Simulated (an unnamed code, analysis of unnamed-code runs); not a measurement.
## Na2WO4 (Fd-3m):V_Na, thermodynamic levels from a 56-atom cell

Aim: at which Fermi levels does V_Na in Na2WO4 (Fd-3m) change its charge? The model is a cell of 56 host atoms with 1 Na taken out.

Method: place-levels on PBEsol runs: charge-transition levels and formation energies with image-charge correction and potential alignment at the atomic sites; PAW set soft_1, in the unnamed code.

## Step 1: The starting structure

The cell holds 55 atoms: 15 Na, 8 W and 32 O. Its edges and angles: a = 9.109 Å, b = 9.109 Å, c = 9.109 Å, α = 90.0°, β = 90.0°, γ = 90.0°. It derives from Na2WO4 (space group Fd-3m). Nearest the centre at fractional (0.875, 0.375, 0.625): O54 at 2.39 Å, O28 at 2.39 Å, O46 at 2.39 Å, O27 at 2.39 Å, O42 at 2.39 Å, O38 at 2.39 Å, Na3 at 3.22 Å, Na14 at 3.22 Å.

Known beforehand: the electronic dielectric constant, 2.86, and the static one, 6.10, from a response run on this crystal (DFPT, PBEsol) at that run's own cell.

The cell's shortest repeat is 9.1 Å.

## Step 2: What was run first

A transition level is the Fermi level at which two charge states cost the same, so each charge needs its own total energy, at its own relaxed structure.

Random displacements of about 0.05 Å break the site symmetry at the start, so that the relaxation can reach a distorted minimum if there is one. Forces are taken at the zone centre alone. The cell holds 1 electron more than the neutral one, with a uniform background that keeps it neutral on the whole.

The sampling was tested on the host first: at the k-points planned (1x1x1 Gamma-centred) its energy lies 0.003 eV an atom from the dense-mesh value, under the bound of 0.02 eV set for this test; that bounds the host's error, not the defect's.

One state's input; the others differ in charge, spin, start and seed, and in occupations where the table says so.

qm1.relax_smeared/input.yaml reads:

```yaml
crystal:
  lattice:
    - [9.10882359, 0.0, 0.0]
    - [0.0, 9.10882359, 0.0]
    - [0.0, 0.0, 9.10882359]
  atoms:
    - { symbol: Na, position: [0.125, 0.375, 0.375] }
    - { symbol: Na, position: [0.125, 0.875, 0.875] }
    - { symbol: Na, position: [0.625, 0.375, 0.875] }
    - { symbol: Na, position: [0.625, 0.875, 0.375] }
[... 3 atom lines left out ...]
    - { symbol: Na, position: [0.875, 0.625, 0.375] }
    - { symbol: Na, position: [0.375, 0.375, 0.125] }
[... 4 atom lines left out ...]
    - { symbol: Na, position: [0.125, 0.625, 0.625] }
    - { symbol: Na, position: [0.625, 0.125, 0.625] }
[... 1 atom line left out ...]
    - { symbol: W, position: [0.25, 0.25, 0.75] }
[... 1 atom line left out ...]
    - { symbol: W, position: [0.75, 0.25, 0.25] }
    - { symbol: W, position: [0.75, 0.75, 0.75] }
    - { symbol: W, position: [0.0, 0.0, 0.5] }
    - { symbol: W, position: [0.0, 0.5, 0.0] }
[... 1 atom line left out ...]
    - { symbol: W, position: [0.5, 0.5, 0.5] }
[... 3 atom lines left out ...]
    - { symbol: O, position: [0.86327612, 0.63672388, 0.63672388] }
    - { symbol: O, position: [0.13672388, 0.36327612, 0.63672388] }
[... 6 atom lines left out ...]
    - { symbol: O, position: [0.63672388, 0.63672388, 0.86327612] }
[... 2 atom lines left out ...]
    - { symbol: O, position: [0.86327612, 0.36327612, 0.36327612] }
[... 3 atom lines left out ...]
    - { symbol: O, position: [0.88672388, 0.11327612, 0.61327612] }
[... 3 atom lines left out ...]
    - { symbol: O, position: [0.61327612, 0.38672388, 0.61327612] }
[... 2 atom lines left out ...]
    - { symbol: O, position: [0.11327612, 0.61327612, 0.88672388] }
[... 4 atom lines left out ...]
    - { symbol: O, position: [0.88672388, 0.38672388, 0.88672388] }
    - { symbol: O, position: [0.88672388, 0.88672388, 0.38672388] }
  supercell: [1, 1, 1]
  defects: [{ vacancy: 10 }]
total_charge: -1
basis:
  ecutwfc: 420
  xc_grid: 2
hamiltonian:
  xc: pbesol
  pseudopotentials: { kind: paw, paw: { folder: soft_1 }, xc_functional: pbe }
kpoints:
  mp_grid: { grid: [1, 1, 1] }
scf:
  occupations: { method: fermi_dirac, width: 0.01 }
  max_iter: 60
output:
  forces: true
  charged_corrections: { epsilon: 2.86, static_epsilon: 6.1 }
relax:
  f_tol: 0.01
  max_steps: 80
  random_displacement: { amplitude: 0.05, seed: 202 }
checkpoint:
  write: "../qm1.relax_smeared.run"
  compress: false
  write_wavefunctions: true
  write_every: 100000
```

The run is started by

```bash
$ dft run input.yaml --threads 4 --pin off --max-ram 7536MiB --backend cpu --events-out ev --progress --plain --runs-dir out
```

The run of this state that the levels use, under PBEsol:

qm1.point/input.yaml reads:

```yaml
crystal:
  checkpoint: "../qm1.relax_smeared.run"
  host: checkpoint
total_charge: -1
basis:
  ecutwfc: 420
  xc_grid: 2
hamiltonian:
  xc: pbesol
  pseudopotentials: { kind: paw, paw: { folder: soft_1 }, xc_functional: pbe }
kpoints:
  mp_grid: { grid: [1, 1, 1] }
scf:
  occupations: { method: fermi_dirac, width: 0.01 }
  max_iter: 60
output:
  forces: true
  eigenvalues: true
  charged_corrections:
    epsilon: 2.86
    static_epsilon: 6.1
    defect_position: [0.875, 0.375, 0.625]
  eigenstates: { localisation: true }
  populations: true
  band_densities: [{ bands: [v1, v1] }, { bands: [c1, c1] }]
  write_density: true
  write_potential: true
  volumetric_format: npy
  elf: true
checkpoint:
  read: "../qm1.relax_smeared.run"
  write: "../qm1.point.run"
  compress: false
  write_wavefunctions: false
  write_every: 100000
```

Relaxations under PBEsol at the zone centre alone; times on 4 threads of Arm Neoverse V1, shared host:

| charge | moment (μB) | occupations | outcome | steps | largest displacement against the far atoms (Å) | time |
| --- | --- | --- | --- | --- | --- | --- |
| −1 | 0 | fermi-dirac | converged | 5 | 0.14 | 25 s |
| 0 | 1 | fermi-dirac | converged | 5 | 0.14 | 75 s |

Single points under PBEsol at the zone centre alone; times on 4 threads of Arm Neoverse V1, shared host:

| charge | moment (μB) | occupations | outcome | time |
| --- | --- | --- | --- | --- |
| −1 | 0 | fermi-dirac | converged | 4.5 s |
| 0 | 1 | fermi-dirac | converged | 16 s |

Distances (Å) from the ideal centre to the nearest atoms after relaxation with PBEsol:

| charge | moment (μB) | 1. | 2. | 3. | 4. | 5. | 6. |
| --- | --- | --- | --- | --- | --- | --- | --- |
| −1 | 0 | O 2.51 | O 2.52 | O 2.52 | O 2.52 | O 2.52 | O 2.53 |
| 0 | 1 | O 2.51 | O 2.52 | O 2.52 | O 2.52 | O 2.52 | O 2.52 |

## Step 3: Placing the levels, PBEsol

A charged cell interacts with its images and the background, and its potential has another zero than the host's. place-levels removes the first by a point-charge model, screened by the static dielectric constant since the ions have relaxed around the charge, and the second by comparing potentials at atoms far from the defect.

The host is a run of the defect-free crystal in the same cutoffs, grids and k-points, so that basis and sampling errors cancel in part in the differences. Its band edges come from a run of the primitive cell that searches the zone for them. Chemical potentials are energies per atom of Na (bcc), run with the same functional and cutoff.

levels.point.yaml reads:

```yaml
host:
  run: host.point.run
  levels_from: { run: edges.point.run }
states: [qm1.point.run, q0_M1.point.run]
geometry_from:
  qm1.point.run: qm1.relax_smeared.run
  q0_M1.point.run: q0_M1.relax_smeared.run
  host.point.run: host.relax.run
chemical_potentials:
  Na:
    energy: -1475.868459
    dataset: <sha256 of the dataset>
epsilon: 2.86
static_epsilon: 6.1
vertical:
  - { from: qm1.point.run, to: qm1.point_neutral.run }
```

The run is started by

```bash
$ dft place-levels levels.point.yaml -- --threads 4 --pin off --max-ram 7536MiB
```

Numbers of over 12 decimals in the logs are rounded to 6 here.

The log of the run:

```text
[... repeated set-up lines and file paths are left out, and long positions are rounded to six places ...]
(0/-1) 0.309 eV above the valence edge, 4.668 eV under the conduction edge
formation energy of charge 0: +5.012 eV with the Fermi level at the valence edge
formation energy of charge -1: +5.321 eV with the Fermi level at the valence edge
vertical -1 to 0: no energy, since no alignment is typed
  the change from vertical[0].from (qm1.point.run) to vertical[0].to (qm1.point_neutral.run): by its potential at epsilon 2.86 it stands at 0.876 0.374 0.624, with an rms radius of about 6.1 Å (3.5 3.5 3.5 Å across the planes of the cell's vectors); [...]
  edges by pbesol of host.levels_from (edges.point.run), its mesh sampled to repeats of 32.20 Å (the valence edge -0.005 eV and the conduction edge -0.003 eV from those of the host's own run), gap 4.977 eV; the host is sampled to repeats of 9.11 Å
  the defect's cells are sampled to repeats of 9.11 Å, like sampling
  charge 0: +0.000 eV for its dipole among its images, +0.000 omitted
  states[1] (q0_M1.point.run): levels filled in part (TS 0.016 eV): its energy is of no whole electron's
  charge -1: -122175.9432 eV with its correction of +0.481 eV, at epsilon 6.1, aligned at sites: -0.1136 eV, mean over 29 atomic sites at or beyond 4.55 Å from the defect at [0.8750, 0.3750, 0.6250], with -0.000000 for the charge's moments and without [...]
  of states[1] (q0_M1.point.run): its only k-point is the zone centre, where a defect's energies can be off by tenths of an eV or more: see "From the zone centre to a mesh" in the quickstart; stability_check_not_made; [...]
  of states[0] (qm1.point.run): it parts from the run at its places by a charge that spreads by about 3.5 Å along one vector (1.6 Å or more is wide), by its potential at epsilon 2.86, taken for that of held ions (one typed too small widens it), where the cell [...]
  of vertical[0].from (qm1.point.run): its only k-point is the zone centre, where a defect's energies can be off by tenths of an eV or more: see "From the zone centre to a mesh" in the quickstart; [...]
  vertical[0].to (qm1.point_neutral.run): levels filled in part (TS 0.017 eV): its energy is of no whole electron's
  of vertical[0].to (qm1.point_neutral.run): its only k-point is the zone centre, where a defect's energies can be off by tenths of an eV or more: see "From the zone centre to a mesh" in the quickstart; seeded_moment_not_kept; stability_check_not_made
```

The job ended after 0.24 s (4 threads of Arm Neoverse V1, shared host).

Levels between the charges placed, in eV above the valence top:

|  | gap (eV) | (0/−1) |
| --- | --- | --- |
| PBEsol | 4.98 | 0.31 |

Corrections by state:

| charge | moment (μB) | image terms and alignment (eV) | band filling (eV) | ε used | over the lowest of its charge, as the program ranks them, band filling apart (eV) |
| --- | --- | --- | --- | --- | --- |
| 0 | 1.0 | 0.000 | - | - | 0.000 |
| −1 | 0.0 | 0.481 | - | 6.10 | 0.000 |

The charged structures listed were also run neutral, and place-levels reads from each pair, by the potential or the spins, how wide the charge is by which they differ; that can be the carrier of either run.

| charge | rms radius (Å) | spread where it is widest against the cell (Å) | wide from (Å) | reading |
| --- | --- | --- | --- | --- |
| −1 | 6.1 | 3.51 | 1.58 | wide |

The neutral runs of these pairs need not share the spin of the lowest neutral state, and very wide values only mean spread over the cell.

From the program's caveats on the states, each cut to its opening words:

- charge 0 (1 μB), −1: its only k-point is the zone centre, where a defect's energies can be off by tenths of an eV or more
- charge 0 (1 μB): flagged: stability check not made
- charge −1: it parts from the run at its places by a charge that spreads by about 3.5 Å along one vector (1.6 Å or more is wide), by its potential at epsilon 2.86, taken [...]

Chemical potentials of the elements' reference phases, run alike. Formation energy by charge state (elemental references; gap 4.98 eV):

| charge | at valence top (eV) | at conduction bottom (eV) | correction included (eV) |
| --- | --- | --- | --- |
| 0 | 5.01 | 5.01 | 0.00 |
| −1 | 5.32 | 0.34 | 0.48 |

| Fermi level (eV) | lowest formation energy (eV) |
| --- | --- |
| 0.00 | 5.01 |
| 0.45 | 4.87 |
| 0.90 | 4.42 |
| 1.36 | 3.96 |
| 1.81 | 3.51 |
| 2.26 | 3.06 |
| 2.72 | 2.60 |
| 3.17 | 2.15 |
| 3.62 | 1.70 |
| 4.07 | 1.25 |
| 4.53 | 0.80 |
| 4.98 | 0.34 |

## Step 4: Summary of results

| Property | Result |
| --- | --- |
| gap of the host | 4.98 eV (PBEsol) |
| level (0/minus 1) | 0.31 eV above the valence top |
| lowest of the charges placed, just above the valence top (0.02 eV) | 0 |
| lowest of the charges placed, just below the conduction bottom (0.02 eV) | −1 |
| lowest formation energy at mid-gap of the charges run, elemental references | 2.83 eV |

What this shows: Of the charges placed (−1 and 0), the lowest changes at 0.31 eV (0/−1) above the valence top, in a gap of 4.98 eV. (0/−1) lies nearer to a band edge than the share of the finite-size correction in it (0.48 eV), and that correction holds for a localised charge alone. Charges above 0 and below −1 were not placed, so these runs say nothing of levels that involve them. States placed: 0 at 1 μB; −1 at 0 μB. Other spin states or structures, where not listed, weren't placed. Limits: sampling at the zone centre alone can move energies of charged and open-shell states by tenths of an eV or more in cells of this size; PBEsol makes the gap too small and tends to spread out bound carriers; where a gas molecule sets a chemical potential or the host's formation energy, its binding is uncorrected; spin–orbit coupling, which can matter with heavy atoms, is left out.

[Logs are printed without paths, hosts, clocks, repeated set-up lines and the standing remarks that a program may print on its own settings, such as how far it seeks lower states.]

[Hosts, paths, dates, database ids (printed as entryN), source tags and the programs' standing remarks are cut or masked in the printed files.]

[Where a table of states has a column of steps, it counts the stored structures, which are thinned; the runs took as many ionic steps or more.]

[A defect's name tells the site on which it was built; relaxed atoms can leave that site.]

[For some hosts the program warned that the k-mesh of the response run may be too coarse for force constants and the static dielectric constant; such warnings are not shown here.]
